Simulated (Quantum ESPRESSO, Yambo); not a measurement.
# Quasiparticle gap of MgSe (Fm-3m) in Yambo, part 3 of 3

How does a plane-wave GW calculation on MgSe (Fm-3m) run from the first input to the gap?

Quantum ESPRESSO 7.5 and Yambo 5.3.0; PBE and many-body steps on it, plane waves. Known limits of the many-body steps: not at the basis limit; exchange with frozen shells missing; no spin-orbit coupling; coarse k mesh.

So far. Step 3 (Bands along the symmetry lines): The gap is 1.812 eV, as in the run before at this level. Step 4 (Empty states on the mesh, 4×4×4 mesh, 119 bands): On this mesh the gap is 1.812 eV.

The database entry behind the starting cell differs from later determinations by our own check (0.1 to 0.3 % short, probably kX units), so it need not match the best structure at ambient conditions.

**6. Screening and self-energy, 4×4×4 mesh, 119 bands, screening to 142.9 eV**

Now the one-shot GW correction: screening in the RPA, then the self-energy of the levels asked for.

This step: G0W0 on PBE, plane waves, norm-conserving pseudopotentials.

gw1.in reads:

```
HF_and_locXC
gw0
dyson
ppa
em1d
rim_cut
RandQpts= 1000000
RandGvec= 1 RL
EXXRLvcs= 78 Ry
VXCRLvcs= 312 Ry
Chimod= "HARTREE"
% BndsRnXp
 1 | 119 |
%
NGsBlkXp= 10.5 Ry
% LongDrXp
 1 | 1 | 1 |
%
% GbndRnge
 1 | 119 |
%
DysSolver= "n"
ExtendOut
PPAPntXp= 27.21138 eV
% QPkrange
 1 | 1 | 12 | 15 |
 7 | 7 | 12 | 15 |
%
```

Run with:

```sh
$ OMP_NUM_THREADS=1 mpirun -n 4 yambo -F gw1.in -J gw1 -C gw1 > gw1.log
```

Log:

```text
 Yambo, version 5.3.0

 [02] CORE Variables Setup
 =========================

  [... cell, symmetries and grids as in the set-up ...]

  [02.05] Energies & Occupations
  ==============================

  [X] === General ===
  [X] Electronic Temperature                        :  0.000000  0.000000 [eV K]
  [X] Bosonic    Temperature                        :  0.000000  0.000000 [eV K]
  [X] Finite Temperature mode                       : no
  [X] El. density                                   :  0.64210E+24 [cm-3]
  [X] Fermi Level                                   :  8.075910 [eV]

  [X] === Gaps and Widths ===
  [X] Conduction Band Min                           :  1.812413 [eV]
  [X] Valence Band Max                              :  0.000000 [eV]
  [X] Filled Bands                                  :  13
  [X] Empty Bands                                   :   14  119
  [X] Direct Gap                                    :  2.596227 [eV]
  [X] Direct Gap localized at k                     :  1
  [X] Indirect Gap                                  :  1.812413 [eV]
  [X] Indirect Gap between kpts                     :   1   7
  [X] Last valence band width                       :  2.548684 [eV]
  [X] 1st conduction band width                     :  3.008191 [eV]

 [03] Transferred momenta grid and indexing
 ==========================================

 IBZ Q-points                                      :   8
 BZ  Q-points                                      :   64

 K/Q-points units:
 rlu = crystal or reduced units; cc = cartesian coordinates; iku = interal k-units

 Q [1]          [rlu]:  0.000000  0.000000  0.000000
 Q [2]          [rlu]: -0.29636E-17 -0.29636E-17  0.25000
 Q [3]          [rlu]:  0.59272E-17  0.59272E-17 -0.50000
 Q [4]          [rlu]:  0.22051E-17  0.25000      0.25000
 Q [5]          [rlu]:  0.22525E-16  0.25000      0.50000
 Q [6]          [rlu]:  0.59272E-17  0.25000     -0.25000
 Q [7]          [rlu]: -0.44101E-17 -0.50000     -0.50000
 Q [8]          [rlu]:  0.250000 -0.500000 -0.250000

 [04] Coloumb potential Random Integration (RIM)
 ===============================================

  [04.01] RIM initialization
  ==========================

  * Diagonal components only detected *

  8 x (sBL volume)        :  0.113471 [a.u.]
  sBZ random points       :  1000000
  Points outside the sBZ  :   7999624
  RL volume               :  0.907767 [a.u.]
  Integrated volume       :  0.907810 [a.u.]

  [04.02] RIM integrals
  =====================

  Gamma point sphere radius             :  0.087817 [a.u.]
  Points outside the sphere             :   799635
  [Int_sBZ(q=0) 1/q^2]*(Vol_sBZ)^(-1/3) =:  7.763403
                                 should be <:  7.795600

  Summary of Coulomb integrals for non-metallic bands |Q|[au] RIM/Bare

  Q [1] 0.100000E-4 0.995870 * Q [2] 0.264123 1.064378
  Q [4] 0.304982 1.063960 * Q [6] 0.431310 1.026260
  Q [5] 0.505756 1.019161 * Q [3] 0.528245 1.016674
  Q [7] 0.609965 1.013019 * Q [8] 0.681961 1.009952

 [05] Dipoles
 ============

  [05.01] Setup: observables and procedures
  =========================================

 [06] Dynamic Dielectric Matrix (PPA)
 ====================================

 [WR./gw1//ndb.pp]---------------------------------------------------------------
  Brillouin Zone Q/K grids (IBZ/BZ)                :    8   64    8   64
  RL vectors                                       :   3839 [WF]
  Coulomb cutoff potential                         : none
  Electronic Temperature                           :  0.000000 [K]
  Bosonic    Temperature                           :  0.000000 [K]
  PPA    diel. fun.  energies                      : Perdew, Burke & Ernzerhof(X)+Perdew, Burke & Ernzerhof(C)
  wavefunctions                                    : Perdew, Burke & Ernzerhof(X)+Perdew, Burke & Ernzerhof(C)
  Global Gauge                                     : length
  X matrix size                                    :  169
  X band range                                     :    1  119
  X e/h energy range                               : -1.000000 -1.000000 [eV]
  X Time ordering                                  : R
  X Hxc Kernel                                     : HARTREE
  X Drude frequency                                :  0.000000  0.000000
  X poles                                          :  100.0000 [o/o]
  RL vectors in the sum                            :   3839
  [r,Vnl] included                                 : yes
  Field direction                                  :  0.577350E-5  0.577350E-5  0.577350E-5
  BZ energy Double Grid                            : no
  BZ energy DbGd points                            : 0
  BZ Q point size factor                           : -1.000000
  X Optical Averaged directions                    : none

 [07] Local Exchange-Correlation + Non-Local Fock
 ================================================

 [VXC] Plane waves :  25509
 [EXS] Plane waves :   3215

 QP @ state[ 1 ] K range:  1  1
 QP @ state[ 1 ] b range:  12  15
 QP @ state[ 2 ] K range:   7   7
 QP @ state[ 2 ] b range:  12  15

 [xc] Functional : Perdew, Burke & Ernzerhof(X)+Perdew, Burke & Ernzerhof(C)
 [xc] LIBXC used to calculate xc functional
  PP Number of Atomic Species                      :  2
  NLCC RL compoments                               :  25509
  PP Number of Atomic Species                      :  2
  NLCC RL compoments                               :  25509

 [xc] E_xc :  -19.71939 [Ha]
      E_xc :  -39.43879 [Ry]

  Local XC kind (lXC) : Perdew, Burke & Ernzerhof(X)+Perdew, Burke & Ernzerhof(C)
  Non-Local XC kind (nlXC) : Hartree-Fock

  Corrections @ K [1] :  [eV]
 <12|nlXC|12> = -17.50899  0.24056E-18 <12|lXC|12> = -13.85615  0.37764E-15
 <13|nlXC|13> = -17.50867  0.88446E-17 <13|lXC|13> = -13.85615 -0.32980E-19
 <14|nlXC|14> = -8.091315  0.53556E-17 <14|lXC|14> = -12.03005  0.18894E-15
 <15|nlXC|15> = -4.139493  0.24634E-17 <15|lXC|15> = -9.092797  0.25638E-22

  Corrections @ K [7] :  [eV]
 <12|nlXC|12> = -16.59671  0.60509E-17 <12|lXC|12> = -12.62910 -0.14161E-15
 <13|nlXC|13> = -16.59657 -0.44525E-17 <13|lXC|13> = -12.62910 -0.94386E-16
 <14|nlXC|14> = -6.278162  0.12863E-17 <14|lXC|14> = -10.24909 -0.47237E-16
 <15|nlXC|15> = -4.198955 -0.17752E-17 <15|lXC|15> = -8.357633 -0.47204E-16

 [08] Dyson equation: Newton solver
 ==================================

  [08.01] G0W0 (W PPA)
  ====================

  [  GW  ] Bands range     :    1  119
  [GW/PPA] G damping       :  0.100000 [eV]

  QP @ state[ 1 ] K range:  1  1
  QP @ state[ 1 ] b range:  12  15
  QP @ state[ 2 ] K range:   7   7
  QP @ state[ 2 ] b range:  12  15

   Sc/G bands                                       :    1  119
   Sc/G damping                                     :  0.100000 ev
   Sc bands terminator                              : no
   Sx RL components                                 :   3215

   QP @ state[ 1 ] K range                          :  1  1
   QP @ state[ 1 ] b range                          :  12  15
   QP @ state[ 2 ] K range                          :   7   7
   QP @ state[ 2 ] b range                          :  12  15
   GF energies kind                                 : Perdew, Burke & Ernzerhof(X)+Perdew, Burke & Ernzerhof(C)
   GF WF`s kind                                     : Perdew, Burke & Ernzerhof(X)+Perdew, Burke & Ernzerhof(C)
   Xs energies kind                                 : Perdew, Burke & Ernzerhof(X)+Perdew, Burke & Ernzerhof(C)
   Xs WF`s kind                                     : Perdew, Burke & Ernzerhof(X)+Perdew, Burke & Ernzerhof(C)

 [11] Game Over & Game summary
```

Numbers from this step:

| Item | Value |
| --- | --- |
| G0W0 gap on the points computed | 3.639 eV |
| starting gap on the mesh | 1.812 eV |
| k of the valence top | 0, 0, 0 |
| k of the conduction bottom | 0, -0.5, -0.5 |
| least direct G0W0 gap on the computed points | 4.251 eV |
| Z at the valence top | 0.7991 |
| Z at the conduction bottom | 0.8191 |

The gap on the mesh goes from 1.81 eV to 3.64 eV, a correction of +1.83 eV.

Limits: finite bands, cutoff and mesh; exchange with frozen shells missing; no spin-orbit coupling; coarse k mesh. v1 is the top filled band, c1 the lowest empty one. Levels before and after the correction, in eV, zero at the valence-band top of each column:

```tsv
	conduction bottom	valence top
Kohn-Sham	1.81	0.00
G0W0	3.64	0.00
```

```tsv
	level	energy (eV)
Kohn-Sham	Γ v2-v1	0.000
Kohn-Sham	Γ c1	2.596
Kohn-Sham	Γ c2	7.452
Kohn-Sham	(0 -0.5 -0.5) v2-v1	-1.782
Kohn-Sham	(0 -0.5 -0.5) c1	1.812
Kohn-Sham	(0 -0.5 -0.5) c2	3.983
G0W0	Γ v2-v1	0.000
G0W0	Γ c1	4.252
G0W0	Γ c2	9.446
G0W0	(0 -0.5 -0.5) v2-v1	-1.755
G0W0	(0 -0.5 -0.5) c1	3.639
G0W0	(0 -0.5 -0.5) c2	5.766
```

**7. Where the time went**

Times are wall times on the hardware named with each run, good to a factor of about two.

```tsv
step	time	memory (GiB)
ground state	4.8 s	0.25
bands along the symmetry lines	3.9 s	0.22
empty states on the mesh	6.2 s	0.33
```

**8. Results**

```
PBE gap              : 1.81 eV, indirect
G0W0 gap on the mesh : 3.64 eV
GW settings          : 4×4×4 mesh, 119 bands, screening to 142.9 eV, Godby-Needs plasmon pole
known limits         : not at the basis limit; exchange with frozen shells missing; no spin-orbit coupling; coarse k mesh
```

G0W0 moves the gap on the mesh from 1.81 eV to 3.64 eV (+1.83 eV), with Z of 0.80 and 0.82 at the edges. Only 2 of the mesh's irreducible points were corrected, so a valley elsewhere could overtake. The dearest step here is «screening and self-energy». Bands and cutoff are finite, so the gap is not at the basis limit. The miss can reach some tenths of an eV and take either sign; the mesh is an error of its own. In the G0W0 run levels were corrected at 2 k points alone, so a gap called «on the mesh» is the least over those, and an edge elsewhere would be missed. The 4×4×4 mesh is coarse for this cell, which bears on the long-range parts of exchange and screening. The norm-conserving file of at least one element keeps a d shell over frozen s and p shells of the same row. Exchange with those shells is missing from the self-energy, an error of 0.3 to 0.9 eV in cases checked, whose sign depends on which edge lies on those atoms. The many-body steps are scalar-relativistic: spin-orbit coupling is not in them.

[Paths, hosts, dates, memory and timing lines, banners, echoed tables and standing remarks are left out of the program output.]

[Logs are printed without paths, hosts, clocks, repeated set-up lines and the standing remarks that a program may print on its own settings, such as how far it seeks lower states.]

[Runs of the session that timed out or met a known fault of the program may be left out.]

[Hosts, paths, dates, database ids (printed as entryN), source tags and the programs' standing remarks are cut or masked in the printed files.]
